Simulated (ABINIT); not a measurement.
Computed results, one entry a study.

```
! title: TlInTe2 (I4/mcm): modes at Γ and the response to a field
! method: DFT LDA, scalar-relativistic, plane waves, HGH norm-conserving pseudopotentials
! program: ABINIT 10.8.3
! settings of one run: cutoff 20 Ha, 6×6×6 k-mesh, nonlocal form spherical harmonics, fixed occupations, q point (0, 0, 0), field response on, tolvrs 1.00e-10
! notes: The program’s warnings: Pseudopotential file pspxc: 1, not equal TO input ixc: 7 
. These are harmonic frequencies at zero temperature: anharmonic shifts and linewidths and thermal expansion are left out. Spin-orbit coupling is left out, which can matter for the heavy elements here. The HGH files keep few electrons and have no core correction, which is cheap but rough for In and Tl.
! space group after relaxation: I4/mcm
! volume per atom: 29.5 Å³
! highest optical zone-centre mode (no LO-TO term): 185.3 cm⁻¹
! lowest optical zone-centre mode: -19.5 cm⁻¹
! highest mode moved by the LO-TO term: 168.6 cm⁻¹
! mean high-frequency dielectric constant: 15.3
! largest Born charge in size (third of the trace): 2.93 e
! imaginary optical modes at the zone centre (no q mesh in this session): yes
CELL_PARAMETERS angstrom
-4.11863 4.11863 3.47535
4.11863 -4.11863 3.47535
4.11863 4.11863 -3.47535
ATOMIC_POSITIONS crystal
Tl 0.25000 0.25000 0.00000
Tl 0.75000 0.75000 0.00000
In 0.75000 0.25000 0.50000
In 0.25000 0.75000 0.50000
Te 0.68420 0.18420 0.86840
Te 0.18420 0.31580 0.50000
Te 0.31580 0.81580 0.13160
Te 0.81580 0.68420 0.50000
```

Measured cost of this study's runs, whether or not they are used above (ABINIT, LDA, TlInTe2, 8 atoms), on shared hosts:

| run | k-mesh | cutoff | hardware | runs | wall time |
| --- | --- | --- | --- | --- | --- |
| single point | 4×4×4 | 20 Ha | 13 MPI ranks of Arm Neoverse V1 | 1 | 9.5 s |
| relax cell and atoms | 6×6×6 | 26 Ha | 16 MPI ranks of Arm Neoverse V1 | 1 | 8.4 min |
| single point | 6×6×6 | 20 Ha | 16 MPI ranks of Arm Neoverse V1 | 1 | 53 s |
| non-self-consistent bands | 6×6×6 | 20 Ha | 16 MPI ranks of Arm Neoverse V1 | 1 | 11 s |
| zone-centre linear response | 6×6×6 | 20 Ha | 16 MPI ranks of Arm Neoverse V1 | 1 | 15 min |
| zone-centre analysis | 6×6×6 | 20 Ha | 1 thread of Arm Neoverse V1 | 2 | 0.5 to 0.52 s each |

Each time is that of one step. Some steps read the files of earlier runs, which need not all be listed here.

[Host names and launcher messages were left out of these logs when they were recorded.]

[Logs are printed without paths, hosts, clocks, repeated set-up lines and the standing remarks that a program may print on its own settings, such as how far it seeks lower states.]

[Hosts, paths, dates, database ids (printed as entryN), source tags and the programs' standing remarks are cut or masked in the printed files.]
